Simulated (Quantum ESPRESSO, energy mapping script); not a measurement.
# Spin model of VCl2O monolayer from collinear orders, part 2 of 2

Aim: the exchange couplings of VCl2O monolayer from the energies of a few collinear orders, and the ordering temperature that they give.

LDA with U = 4 eV on V d, ortho-atomic projectors; plane waves, U on orthogonalised atomic orbitals unless named otherwise, collinear spin, no spin–orbit coupling.

So far. Step 3 (Compensated +− start in cell A (8 atoms)): The run ends antiferromagnetic, 7.45 meV a magnetic atom above the parallel order of its cell, a difference that unlike orbital or electronic states can set, not exchange alone. Step 4 (Parallel start in cell B (8 atoms)): The run ends ferromagnetic. For each magnetic atom its energy differs from the parallel run of the first cell by 0.22 meV, an error that one common reference would have brought in.

## 5. Run 4 (compensated +−; cell B, 8 atoms)

Level of this step: LDA with U = 4 eV on V d, ortho-atomic projectors, GBRV potentials (Quantum ESPRESSO).

This order reverses 0 of the 2 neighbours at 3.52 Å and 2 of the 2 neighbours at 3.64 Å, counted for an average magnetic atom.

pw.in reads:

```
&control
  calculation = 'scf'
  prefix = 'pw'
  outdir = './tmp/'
  pseudo_dir = './pseudo/'
  verbosity = 'low'
/
&system
  ibrav = 0
  nat = 8
  ntyp = 4
  ecutwfc = 45
  ecutrho = 360
  nbnd = 46
  occupations = 'smearing'
  smearing = 'fd'
  degauss = 0.00367493
  nspin = 2
  starting_magnetization(1) = 0.1538
  starting_magnetization(2) = -0.1538
/
&electrons
  conv_thr = 2.0e-08
  electron_maxstep = 120
  mixing_beta = 0.3
  mixing_mode = 'plain'
/
ATOMIC_SPECIES
  V1 50.9415 V.upf
  V2 50.9415 V.upf
  Cl 35.4500 Cl.upf
  O 15.9990 O.upf
CELL_PARAMETERS angstrom
  7.28432000 0.00000000 0.00000000
  0.00000000 3.51788800 0.00000000
  0.00000000 0.00000000 18.32939500
ATOMIC_POSITIONS crystal
  V1 0.25000000 0.00000000 0.50000000
  V2 0.75000000 0.00000000 0.50000000
  Cl 0.25000000 0.50000000 0.40917900
  Cl 0.75000000 0.50000000 0.40917900
  Cl 0.25000000 0.50000000 0.59082100
  Cl 0.75000000 0.50000000 0.59082100
  O 0.00000000 0.00000000 0.50000000
  O 0.50000000 0.00000000 0.50000000
K_POINTS automatic
  4 7 1 0 0 0
HUBBARD {ortho-atomic}
U V1-3d 4
U V2-3d 4
```

Run with:

```
$ OMP_NUM_THREADS=1 mpirun -n 4 pw.x -nk 4 -in pw.in > pw.out
```

The program printed:

```text
[banner, memory and clock lines left out]
Program PWSCF v.7.5 starts
[...]
unit-cell volume          =    3169.6825 (a.u.)^3
     number of atoms/cell      =            8
[...]
number of electrons       =        66.00
     number of Kohn-Sham states=           46
     kinetic-energy cutoff     =      45.0000  Ry
     charge density cutoff     =     360.0000  Ry
[...]
The total energy is F=E-TS. E is the sum of the following terms:
     one-electron contribution =   -2309.91210027 Ry
     hartree contribution      =    1156.54492611 Ry
     xc contribution           =     -90.10744787 Ry
     ewald contribution        =     755.01493484 Ry
     Hubbard energy            =       0.48324188 Ry
     total magnetization       =     0.00 Bohr mag/cell
     absolute magnetization    =     2.65 Bohr mag/cell
     convergence has been achieved in  18 iterations
[key lines of the parts left out:]
!    total energy              =    -487.97644532 Ry
the Fermi energy is    -3.4338 ev
```

Elapsed: 2.8 min, on 4 MPI ranks of Arm Neoverse V2, shared host; peak memory 2.6 GiB; 11 min of CPU time.

The run ends antiferromagnetic, 6.72 meV a magnetic atom above the parallel order of its cell, a difference that unlike orbital or electronic states can set, not exchange alone.

## 6. Order 5: parallel, cell C of 8 atoms

The parallel order again, as the reference for this cell.

This run holds the same structure in another cell (a 7.284 → 3.642 Å, b 3.518 → 7.036 Å).

pw.in reads:

```
&control
  calculation = 'scf'
  prefix = 'pw'
  outdir = './tmp/'
  pseudo_dir = './pseudo/'
  verbosity = 'low'
/
&system
  ibrav = 0
  nat = 8
  ntyp = 3
  ecutwfc = 45
  ecutrho = 360
  nbnd = 48
  occupations = 'smearing'
  smearing = 'fd'
  degauss = 0.00367493
  nspin = 2
  starting_magnetization(1) = 0.1538
/
&electrons
  conv_thr = 2.0e-08
  electron_maxstep = 120
  mixing_beta = 0.3
  mixing_mode = 'plain'
/
ATOMIC_SPECIES
  V 50.9415 V.upf
  Cl 35.4500 Cl.upf
  O 15.9990 O.upf
CELL_PARAMETERS angstrom
  3.64216000 0.00000000 0.00000000
  0.00000000 7.03577600 0.00000000
  0.00000000 0.00000000 18.32939500
ATOMIC_POSITIONS crystal
  V 0.50000000 0.00000000 0.50000000
  V 0.50000000 0.50000000 0.50000000
  Cl 0.50000000 0.25000000 0.40917900
  Cl 0.50000000 0.75000000 0.40917900
  Cl 0.50000000 0.25000000 0.59082100
  Cl 0.50000000 0.75000000 0.59082100
  O 0.00000000 0.00000000 0.50000000
  O 0.00000000 0.50000000 0.50000000
K_POINTS automatic
  7 4 1 0 0 0
HUBBARD {ortho-atomic}
U V-3d 4
```

The program printed:

```text
[banner, memory and clock lines left out]
Program PWSCF v.7.5 starts
[...]
unit-cell volume          =    3169.6825 (a.u.)^3
     number of atoms/cell      =            8
[...]
number of electrons       =        66.00
     number of Kohn-Sham states=           48
     kinetic-energy cutoff     =      45.0000  Ry
     charge density cutoff     =     360.0000  Ry
[...]
The total energy is F=E-TS. E is the sum of the following terms:
     one-electron contribution =   -2309.95473291 Ry
     hartree contribution      =    1156.59557515 Ry
     xc contribution           =     -90.11591566 Ry
     ewald contribution        =     755.01493484 Ry
     Hubbard energy            =       0.48274034 Ry
     total magnetization       =     2.00 Bohr mag/cell
     absolute magnetization    =     3.12 Bohr mag/cell
     convergence has been achieved in  17 iterations
[key lines of the parts left out:]
!    total energy              =    -487.97739921 Ry
the Fermi energy is    -3.6588 ev
```

The job ended after 2.5 min (4 MPI ranks; peak memory 2.6 GiB).

The run ends ferromagnetic. For each magnetic atom its energy differs from the parallel run of the first cell by 0.45 meV, an error that one common reference would have brought in.

## 7. Run 6 (compensated +−; cell C, 8 atoms)

This order reverses 2 of the 2 neighbours at 3.52 Å and 0 of the 2 neighbours at 3.64 Å, counted for an average magnetic atom.

Edit pw.in of step 6 so:

```diff
@@ -10,6 +10,6 @@
   nat = 8
-  ntyp = 3
+  ntyp = 4
   ecutwfc = 45
   ecutrho = 360
-  nbnd = 48
+  nbnd = 46
   occupations = 'smearing'
@@ -19,2 +19,3 @@
   starting_magnetization(1) = 0.1538
+  starting_magnetization(2) = -0.1538
 /
@@ -27,3 +28,4 @@
 ATOMIC_SPECIES
-  V 50.9415 V.upf
+  V1 50.9415 V.upf
+  V2 50.9415 V.upf
   Cl 35.4500 Cl.upf
@@ -35,4 +37,4 @@
 ATOMIC_POSITIONS crystal
-  V 0.50000000 0.00000000 0.50000000
-  V 0.50000000 0.50000000 0.50000000
+  V1 0.50000000 0.00000000 0.50000000
+  V2 0.50000000 0.50000000 0.50000000
   Cl 0.50000000 0.25000000 0.40917900
@@ -46,2 +48,3 @@
 HUBBARD {ortho-atomic}
-U V-3d 4
+U V1-3d 4
+U V2-3d 4
```

The program printed:

```text
[banner, memory and clock lines left out]
Program PWSCF v.7.5 starts
[...]
unit-cell volume          =    3169.6825 (a.u.)^3
     number of atoms/cell      =            8
[...]
number of electrons       =        66.00
     number of Kohn-Sham states=           46
     kinetic-energy cutoff     =      45.0000  Ry
     charge density cutoff     =     360.0000  Ry
[...]
The total energy is F=E-TS. E is the sum of the following terms:
     one-electron contribution =   -2309.90952965 Ry
     hartree contribution      =    1156.54469115 Ry
     xc contribution           =     -90.11080107 Ry
     ewald contribution        =     755.01493484 Ry
     Hubbard energy            =       0.48370395 Ry
     total magnetization       =     0.00 Bohr mag/cell
     absolute magnetization    =     2.99 Bohr mag/cell
     convergence has been achieved in  17 iterations
[key lines of the parts left out:]
!    total energy              =    -487.97700085 Ry
the Fermi energy is    -3.5520 ev
```

Wall time 2.6 min (4 MPI ranks); peak memory 2.6 GiB.

The run ends antiferromagnetic, 2.71 meV a magnetic atom above the parallel order of its cell, a difference that unlike orbital or electronic states can set, not exchange alone.

## 8. From energies to couplings

Each energy difference is a sum of couplings weighted by the pairs that the order reverses. A few near shells are fitted to the differences by least squares. Energies are those extrapolated to zero occupation width, not the free energies F.

The orders that converged (zero: parallel moments in the same cell):

```csv
order,atoms,energy (meV a magnetic atom),moments (μB),moments kept as typed,"opposed neighbours at 3.52, 3.64 Å"
parallel in cell A,8,0.00,0.90,yes,"0, 0"
compensated +− in cell A,8,7.45,0.85,yes,"2, 2"
parallel in cell B,8,0.00,0.90,yes,"0, 0"
compensated +− in cell B,8,6.72,0.87,yes,"0, 2"
parallel in cell C,8,0.00,0.90,yes,"0, 0"
compensated +− in cell C,8,2.71,0.88,yes,"2, 0"
```

Couplings from the energies, with E = −Σ J e·e over ordered pairs:

```csv
pair,distance (Å),neighbours,J (meV)
V–V,3.52,2,0.512
V–V,3.64,2,1.52
```

## 9. Outcome

```
couplings : not to be trusted
```

What this shows: The warning signs here (open shells started apart) can come from unlike orbital states, and these open shells were not started from one set of occupation matrices, so the fitted couplings are not taken as the crystal's.

[Logs and program files are shortened in this print: banners, set-up blocks, solver, clock and traceback lines can be left out without a mark of their own.]

[Logs are printed without paths, hosts, clocks, repeated set-up lines and the standing remarks that a program may print on its own settings, such as how far it seeks lower states.]

[Hosts, paths, dates, database ids (printed as entryN), source tags and the programs' standing remarks are cut or masked in the printed files.]

[Where a cell is said to come from a database of computed structures, the database is the Materials Project.]
